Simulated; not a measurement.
**ThH2 (I4/mmm): phonons at finite temperature**

How do the phonons of ThH2 change with temperature at fixed cell?

Method: DFT PBE, scalar-relativistic, plane waves, norm-conserving pseudopotentials (unnamed code's own file for Th).

### Step 1. The starting structure

Symmetry: I4/mmm, No. 139, tetragonal system. Conventional cell: a = 4.100 Å, b = 4.100 Å, c = 5.030 Å, α = 90.00°, β = 90.00°, γ = 90.00°. Nearest to Th lie 8 H at 2.40 Å. Nearest to H lie 4 Th at 2.40 Å. Farther neighbours are not listed.

### Step 2. Probe on a coarse mesh

Before spending time, one coarse run tells the gap and the pressure of the starting cell.

Contents of input.yaml:

```yaml
crystal:
  lattice:
    - [-2.05, 2.05, 2.515]
    - [2.05, -2.05, 2.515]
    - [2.05, 2.05, -2.515]
  atoms:
    - { symbol: Th, position: [0.0, 0.0, 0.0] }
    - { symbol: H, position: [0.75, 0.25, 0.5] }
    - { symbol: H, position: [0.25, 0.75, 0.5] }
kpoints:
  mp_grid: { grid: [6, 6, 6] }
hamiltonian:
  xc: pbe
  pseudopotentials: { kind: nc, accuracy: standard }
scf:
  occupations: { method: gaussian, width: 0.1 }
  lower_state_search: "off"
output:
  forces: true
  stress: true
  eigenvalues: true
```

Started as:

```bash
> dft run input.yaml --threads 18 --pin off --max-ram 92160MiB --backend cuda --events-out ev --progress --plain --runs-dir out
```

Numbers of over 12 decimals in the logs are rounded to 6 here.

Output:

```text
Engine: dft, aarch64-unknown-linux-gnu
Pseudopotentials: kind: nc
Pseudopotential: Th, nc, valence charge 22, recommended cutoff 950 eV (normal), Th.nc.paw
Pseudopotential: H, nc, valence charge 1, recommended cutoff 979.609905 eV (normal), H.nc.paw (PseudoDojo's, or run here from an input of PseudoDojo's; its table is named by hamiltonian.pseudopotentials.accuracy)
Functional definition: PBE
  parameter kappa = 0.804
  parameter beta = 0.066725
  exchange = pbe_x(kappa = kappa, mu = beta*pi^2/3)
  correlation = pbe_c(beta = beta)
device memory: the entry about to start is reckoned to put 1.3 GiB on a device that reports 182.5 GiB free
GPU FFT provider: cuFFT
GPU libraries: cuBLAS 13.8.1, cuFFT 12.4.0, cuSOLVER 12.3.2
GPU matrix products: emulated (plane waves: as basis.precision tells), large ones in fixed point in workspaces of 1.00 GiB
Crystal: 3 atoms, lattice volume = 42.277 Å³
Basis set: ecut = 979.609905 eV, 2957 PW (Γ), exchange–correlation on 80×80×80 points (8 copies of the dense FFT grid, shifted against one another)
Bands: 16, of which v1, the nominal top of the filled ones, is band 12 counted from 1 (11 counted from 0)
Symmetry: 16 space group operations
Space group: I4/mmm (ITA 139), of the structure as read, at distance tolerance 3.5e-5 Å
k-points: 30 of 216
Non-local potential: Th, projectors of the file, l = 0: 2, l = 1: 2, l = 2: 2, l = 3: 2
Non-local potential: H, projectors of the file, l = 0: 2, l = 1: 1
Initial density: superposition of atomic densities (chi_scale 0.1, normalization cell, long waves kept (reshape's long-wave potential 0.00 eV rms))
Initial wavefunctions: pseudopotential atomic-orbital guess
GPU buffer pool allocated for 64000 grid points (all kernels)
GPU transforms: local potential and band sums: pruned to the plane-wave sphere, on 40×40×40
Functional: x = pbe(κ = 0.804, μ = 0.219515), c = pbe(β = 0.066725)
SCF iter   1: F=—  HF=-4754.132774 eV  |F-HF|=—  |Δ(HF+E_count)|=         —  Δρ=6.32e-2  dr2=1.87e0  ethr=3.10e-3  ⟨swp⟩=5.1  Hψ=2239  notcnv=0
preconditioner: auto → Kerker (q_TF=auto, 2.483 Å⁻¹)  [metal: Δε(μ)=0.086 eV  Ē_g=12.523 eV  σ=0.100 eV  W_gap=0.44  n_scr=12 (ndim 8)  ℏωp=19.8 eV  f_vac=0.000  D(μ)=1.24/eV (n_scr^D=12)]
SCF iter   2: F=—  HF=-4753.644412 eV  |F-HF|=—  |Δ(HF+E_count)|=   4.88e-1  Δρ=3.45e-2  dr2=6.20e-1  ethr=3.10e-3  ⟨swp⟩=3.4  Hψ=1060  notcnv=0
SCF iter   3: F=—  HF=-4753.423509 eV  |F-HF|=—  |Δ(HF+E_count)|=   2.21e-1  Δρ=6.70e-3  dr2=6.46e-3  ethr=2.58e-3  ⟨swp⟩=4.1  Hψ=936  notcnv=0
SCF iter   4: F=—  HF=-4753.425752 eV  |F-HF|=—  |Δ(HF+E_count)|=   2.24e-3  Δρ=2.07e-3  dr2=7.05e-4  ethr=2.69e-5  ⟨swp⟩=2.2  Hψ=1172  notcnv=0
SCF iter   5: F=—  HF=-4753.425528 eV  |F-HF|=—  |Δ(HF+E_count)|=   2.24e-4  Δρ=6.79e-4  dr2=4.26e-5  ethr=2.94e-6  ⟨swp⟩=2.0  Hψ=641  notcnv=0
SCF iter   6: F=—  HF=-4753.425758 eV  |F-HF|=—  |Δ(HF+E_count)|=   2.30e-4  Δρ=4.95e-5  dr2=8.59e-7  ethr=1.77e-7  ⟨swp⟩=2.0  Hψ=686  notcnv=0
SCF iter   7: F=-4753.425759 eV  HF=-4753.425759 eV  |F-HF|=6.77e-9  |Δ(HF+E_count)|=   5.46e-7  Δρ=1.27e-5  dr2=4.63e-8  ethr=4.17e-10  ⟨swp⟩=10.4  Hψ=3701  notcnv=0
SCF 1 converged in 7 iterations: F = -4753.425759 eV  dr2 = 4.63e-8
SCF converged after 7 iterations
Free energy (F): -4753.425759 eV
Harris-Foulkes:  -4753.425759 eV  (|F-HF|=6.77e-9)
Internal energy: -4753.419089 eV  (E = F + TS)
E sigma→0 (E₀):  -4753.422424 eV
Entropy (-TS):   -0.006670 eV (-2.223 meV/atom)
Fermi energy:    14.965164 eV
--- Per-component energies (eV) ---
  E_band       = -696.775425
  E_kinetic    = 1704.241779
  E_local      = -3642.116530  (includes V_loc(G=0)·N_el)
  E_nonlocal   = -394.961185
  E_hartree    = 1085.515092
  E_xc         = -508.732366
  E_vxc        = -534.970939  (∫ρ·V_xc dr)
  E_ewald      = -2997.365878
  E_smearing   = -0.006670  (= −TS)
  E_closure    = -0.000000  (closes the sum)
  Σ components = -4753.425759   (vs F -4753.425759, Δ=0.00e0)
--- Forces (eV/Å), atoms counted from 1 ---
  atom   1  Th    -0.00000000    -0.00000000     0.00000000
  atom   2  H      0.00000000     0.00000000     0.00000000
  atom   3  H     -0.00000000     0.00000000    -0.00000000
  max |Σ_I F_I| component: 6.51e-19 eV/Å
--- Stress (GPa, compression-positive) ---
       -3.636975       0.000000       0.000000
        0.000000      -3.636975       0.000000
        0.000000       0.000000      -2.423761
  P = ⅓ Tr σ = -3.2326 GPa (-32.326 kbar)
--- Band table (eV; the first three rows and the last of 30) ---
  k-point 0: bands = [... 8 lower, -2.4550, 6.8790, 11.1946, 14.9018, 14.9018, 15.8370, 15.9545, 15.9545]
  k-point 1: bands = [... 8 lower, -2.5701, 7.8374, 10.4855, 14.8285, 15.4318, 15.6573, 15.7128, 16.4308]
  k-point 2: bands = [... 8 lower, -2.6752, 9.5629, 9.9342, 13.1309, 15.8680, 16.1805, 16.5485, 16.5658]
  k-point 29: bands = [... 8 lower, -3.1069, 8.3067, 12.1035, 12.1849, 16.1580, 16.1982, 16.1982, 17.0535]
```

Run time: 1.4 s. Hardware: 1 × NVIDIA GB200 with 18 threads of Arm Neoverse V2, shared host; peak memory 1 GiB.

The column dr2 measures how far the density is from self-consistency, as an energy; F and HF (Harris–Foulkes) agree once it is small.

This step gave:

- pressure: -3.233 GPa
- volume per atom: 14.09 Å³/atom
- gap on the k-mesh: 0 eV

The start is under -3.2 GPa at this level and looks like a metal on this mesh.

### Step 3. Relaxing at the given volume, occupations Gaussian, smearing width 0.1 eV

The volume is kept at the value of the database entry, while shape and atoms relax.

input.yaml, as its differences from that of step 2:

```diff
@@ -10,3 +10,3 @@
 kpoints:
-  mp_grid: { grid: [6, 6, 6] }
+  mp_grid: { grid: [14, 14, 14] }
 hamiltonian:
@@ -21 +21,6 @@
   eigenvalues: true
+relax:
+  adjacent_minimum: "off"
+  f_tol: 0.005
+  max_steps: 80
+  cell: { stress_tol: 0.05, fix: [volume] }
```

Output:

```text
[...]
Crystal: 3 atoms, lattice volume = 42.277 Å³
Basis set: ecut = 979.609905 eV, 2957 PW (Γ), exchange–correlation on 80×80×80 points (8 copies of the dense FFT grid, shifted against one another)
Bands: 16, of which v1, the nominal top of the filled ones, is band 12 counted from 1 (11 counted from 0)
Symmetry: 16 space group operations
[...]
k-points: 244 of 2744
[...]
SCF iter   1: F=—  HF=-4754.138684 eV  |F-HF|=—  |Δ(HF+E_count)|=         —  Δρ=6.32e-2  dr2=1.87e0  ethr=3.10e-3  ⟨swp⟩=5.3  Hψ=18527  notcnv=0
[...]
SCF iter   2: F=—  HF=-4753.648546 eV  |F-HF|=—  |Δ(HF+E_count)|=   4.90e-1  Δρ=3.44e-2  dr2=6.20e-1  ethr=3.10e-3  ⟨swp⟩=3.3  Hψ=8613  notcnv=0
[...]
SCF iter   7: F=-4753.429960 eV  HF=-4753.429960 eV  |F-HF|=5.16e-9  |Δ(HF+E_count)|=   5.35e-7  Δρ=1.03e-5  dr2=3.54e-8  ethr=4.17e-10  ⟨swp⟩=10.4  Hψ=30002  notcnv=0
SCF 1 converged in 7 iterations: F = -4753.429960 eV  dr2 = 3.54e-8
relax step   1: F+E_penalty+E_count = -4753.42996026 eV  Δ(F+E_penalty+E_count) = +0.000e0 eV  max|allowed force component| = 2.168e-18 eV/Å  Δτ_max = 0.0000 Å  P = -3.196 GPa  Ω = 42.277 Å³  fix = [volume]  reactions: volume -3.196 GPa  (7 SCF iters, dr2 threshold 1.00e-7 eV, accepted)
[...]
iter 1 solved again at ethr=1.96e-6 eV; its pass at ethr=3.10e-3 eV (dr2=4.69e-4 eV) is discarded
[...]
SCF iter   2: F=—  HF=-4753.430130 eV  |F-HF|=—  |Δ(HF+E_count)|=   2.30e-4  Δρ=1.08e-4  dr2=2.86e-6  ethr=2.75e-8  ⟨swp⟩=3.0  Hψ=7214  notcnv=0
[...]
SCF iter   4: F=-4753.430130 eV  HF=-4753.430130 eV  |F-HF|=5.60e-9  |Δ(HF+E_count)|=   3.18e-9  Δρ=6.59e-6  dr2=2.42e-8  ethr=3.57e-10  ⟨swp⟩=8.4  Hψ=25403  notcnv=0
SCF 2 converged in 4 iterations: F = -4753.430130 eV  dr2 = 2.42e-8
relax step   2: F+E_penalty+E_count = -4753.43013024 eV  Δ(F+E_penalty+E_count) = -1.700e-4 eV  max|allowed force component| = 1.156e-18 eV/Å  Δτ_max = 0.0000 Å  P = -3.141 GPa  Ω = 42.277 Å³  energy of the carried Pulay correction = +1.167e-8 eV  fix = [volume]  reactions: volume -3.141 GPa  (4 SCF iters, dr2 threshold 8.56e-8 eV, accepted)
[...]
SCF iter   4: F=-4753.430174 eV  HF=-4753.430174 eV  |F-HF|=4.23e-9  |Δ(HF+E_count)|=   1.75e-9  Δρ=5.05e-6  dr2=1.56e-8  ethr=7.24e-11  ⟨swp⟩=8.6  Hψ=28450  notcnv=0
SCF 3 converged in 4 iterations: F = -4753.430174 eV  dr2 = 1.56e-8
relax step   3: F+E_penalty+E_count = -4753.43017354 eV  Δ(F+E_penalty+E_count) = -4.330e-5 eV  max|allowed force component| = 4.337e-19 eV/Å  Δτ_max = 0.0000 Å  P = -3.097 GPa  Ω = 42.277 Å³  energy of the carried Pulay correction = +2.122e-8 eV  fix = [volume]  reactions: volume -3.097 GPa  (4 SCF iters, dr2 threshold 1.74e-8 eV, accepted)
[...]
SCF iter   5: F=-4753.430175 eV  HF=-4753.430175 eV  |F-HF|=1.36e-11  |Δ(HF+E_count)|=  1.24e-10  Δρ=2.07e-7  dr2=1.93e-11  ethr=1.00e-12  ⟨swp⟩=8.3  Hψ=29654  notcnv=0
SCF 4 converged in 5 iterations: F = -4753.430175 eV  dr2 = 1.93e-11
relax step   4: F+E_penalty+E_count = -4753.43017506 eV  Δ(F+E_penalty+E_count) = -1.517e-6 eV  max|allowed force component| = 1.735e-18 eV/Å  Δτ_max = 0.0000 Å  P = -3.097 GPa  Ω = 42.277 Å³  fix = [volume]  reactions: volume -3.097 GPa  stress off target by 2.01e-3 GPa on what of the cell is left free  SCF on the basis re-selected at this cell (its energy is not comparable with the rows above)  (5 SCF iters)
basis re-selected at this cell: Δ(F+E_penalty+E_count) = -1.517e-6 eV, ΔP = -0.000 GPa vs the last step (what re-selecting the basis moved, of the pressure what is left beyond the Pulay correction that the steps carried, after the strain that the cell walked since its last selection, with what the two solves' SCF thresholds leave and, on support functions, any second-order correction that the steps lacked; it is no m [...]
SCF converged after 5 iterations
Free energy (F): -4753.430175 eV
[...]
Internal energy: -4753.424179 eV  (E = F + TS)
E sigma→0 (E₀):  -4753.427177 eV
Entropy (-TS):   -0.005996 eV (-1.999 meV/atom)
Fermi energy:    14.995942 eV
[...]
--- Stress (GPa, compression-positive) ---
       -3.097729       0.000000       0.000000
        0.000000      -3.097729      -0.000000
        0.000000      -0.000000      -3.094713
  P = ⅓ Tr σ = -3.0967 GPa (-30.967 kbar)
--- Band table (eV; the first three rows and the last of 244) ---
  k-point 0: bands = [... 8 lower, -2.4585, 6.8807, 11.1747, 14.9020, 14.9020, 15.7927, 15.9707, 15.9707]
  k-point 1: bands = [... 8 lower, -2.4826, 7.0705, 11.0059, 15.0109, 15.0998, 15.7027, 15.7192, 16.1293]
  k-point 2: bands = [... 8 lower, -2.5493, 7.6040, 10.6098, 15.0984, 15.3066, 15.5543, 15.6508, 16.3574]
  k-point 243: bands = [... 8 lower, -3.0905, 8.3330, 12.0797, 12.1764, 16.1734, 16.2053, 16.2053, 17.0513]
--- Relaxed structure (3 steps of the walk, 3 accepted, 1 SCFs on fresh bases) ---
  F+E_penalty+E_count = -4753.43017506 eV   max|allowed force component| = 1.735e-18 eV/Å   (the final SCF, on the basis selected at the relaxed cell)
  cell:  # Å, volume = 42.2771 Å³
    - [-2.044056, 2.044056, 2.529648]
    - [2.044056, -2.044056, 2.529648]
    - [2.044056, 2.044056, -2.529648]
  atoms:
    - { symbol: Th, position: [0, 0, 0] }
    - { symbol: H, position: [0.75, 0.25, 0.5] }
    - { symbol: H, position: [0.25, 0.75, 0.5] }
```

Run time: 4.4 s. Hardware: 1 × NVIDIA GB200 with 18 threads; peak memory 1.1 GiB.

The steps of the relaxation:

```
step  energy less that of the first step (eV)  largest force component (eV/Å)  pressure (GPa)  volume (Å³)
   1                                   0.0000                          0.0000           -3.20        42.28
   2                                  -0.0002                          0.0000           -3.14        42.28
   3                                  -0.0002                          0.0000           -3.10        42.28
  4*                                  -0.0002                          0.0000           -3.10        42.28
```

Relaxation steps marked * repeat the geometry before them on a plane-wave basis chosen anew for their cell, so energy and pressure can jump there.

Forces are held to the 16 operations that the run works with; a distortion that breaks them can't arise in this run.

```
conventional cell, symmetrised  before  after  change
                         a (Å)   4.100  4.088  -0.3 %
                         b (Å)   4.100  4.088  -0.3 %
                         c (Å)   5.030  5.059  +0.6 %
              volume (Å³/atom)   14.09  14.09  -0.0 %
```

The relaxed structure:

```
Th H
1.0
    -2.04406    2.04406    2.52965
     2.04406   -2.04406    2.52965
     2.04406    2.04406   -2.52965
Th H
1 2
Cartesian
  0.0000 0.0000 0.0000
  0.0000 2.0441 1.2648
  2.0441 0.0000 1.2648
```

Numbers from this step:

* pressure: -3.097 GPa

The static pressure at this volume is -3.1 GPa, so this functional's own equilibrium cell is smaller.

### Step 4. Relaxing at the given volume, occupations Methfessel-Paxton, smearing width 0.2 eV

The volume is kept at the value of the database entry, while shape and atoms relax.

input.yaml, the sections that differ from step 3:

```yaml
crystal:
  lattice:
    - [-2.0440559255, 2.0440559255, 2.5296484089]
    - [2.0440559255, -2.0440559255, 2.5296484089]
    - [2.0440559255, 2.0440559255, -2.5296484089]
  atoms:
    - { symbol: Th, position: [0.0, 0.0, 0.0] }
    - { symbol: H, position: [0.75, 0.25, 0.5] }
    - { symbol: H, position: [0.25, 0.75, 0.5] }
scf:
  occupations: { method: methfessel_paxton, width: 0.2 }
  lower_state_search: "off"
relax:
  adjacent_minimum: "off"
  f_tol: 0.001
  max_steps: 60
  cell: { stress_tol: 0.01, fix: [volume] }
# kpoints, hamiltonian, output: as in step 3
```

Output:

```text
[...]
GPU FFT provider: cuFFT
GPU libraries: cuBLAS 13.8.1, cuFFT 12.4.0, cuSOLVER 12.3.2
[...]
Crystal: 3 atoms, lattice volume = 42.277 Å³
Basis set: ecut = 979.609905 eV, 2957 PW (Γ), exchange–correlation on 80×80×80 points (8 copies of the dense FFT grid, shifted against one another)
[...]
--- Relaxed structure (1 steps of the walk, 1 accepted, 1 SCFs on fresh bases) ---
[...]
cell:  # Å, volume = 42.2771 Å³
    - [-2.0440559255, 2.0440559255, 2.5296484089]
    - [2.0440559255, -2.0440559255, 2.5296484089]
    - [2.0440559255, 2.0440559255, -2.5296484089]
  atoms:
    - { symbol: Th, position: [0.0, 0.0, 0.0] }
    - { symbol: H, position: [0.750000, 0.250000, 0.500000] }
    - { symbol: H, position: [0.250000, 0.750000, 0.500000] }
[key lines of the parts left out:]
SCF converged after 8 iterations
Free energy (F): -4753.427213 eV
Fermi energy:    14.998980 eV
P = ⅓ Tr σ = -3.1159 GPa (-31.159 kbar)
```

The job ended after 3 s (1 × NVIDIA GB200 with 18 threads; peak memory 0.98 GiB; 13 s of CPU time).

Little changed from the start: no atom moved by 0.005 Å and no cell edge by 0.1 %.

This step gave:

| Item | Value |
| --- | --- |
| pressure | -3.116 GPa |

The static pressure at this volume is -3.1 GPa, so this functional's own equilibrium cell is smaller.

[end of part 1 of 3]

[Logs are printed without paths, hosts, clocks, repeated set-up lines and the standing remarks that a program may print on its own settings, such as how far it seeks lower states.]

[Hosts, paths, dates, database ids (printed as entryN), source tags and the programs' standing remarks are cut or masked in the printed files.]

[A step with changed settings may run another functional than the one named; its input shows which.]
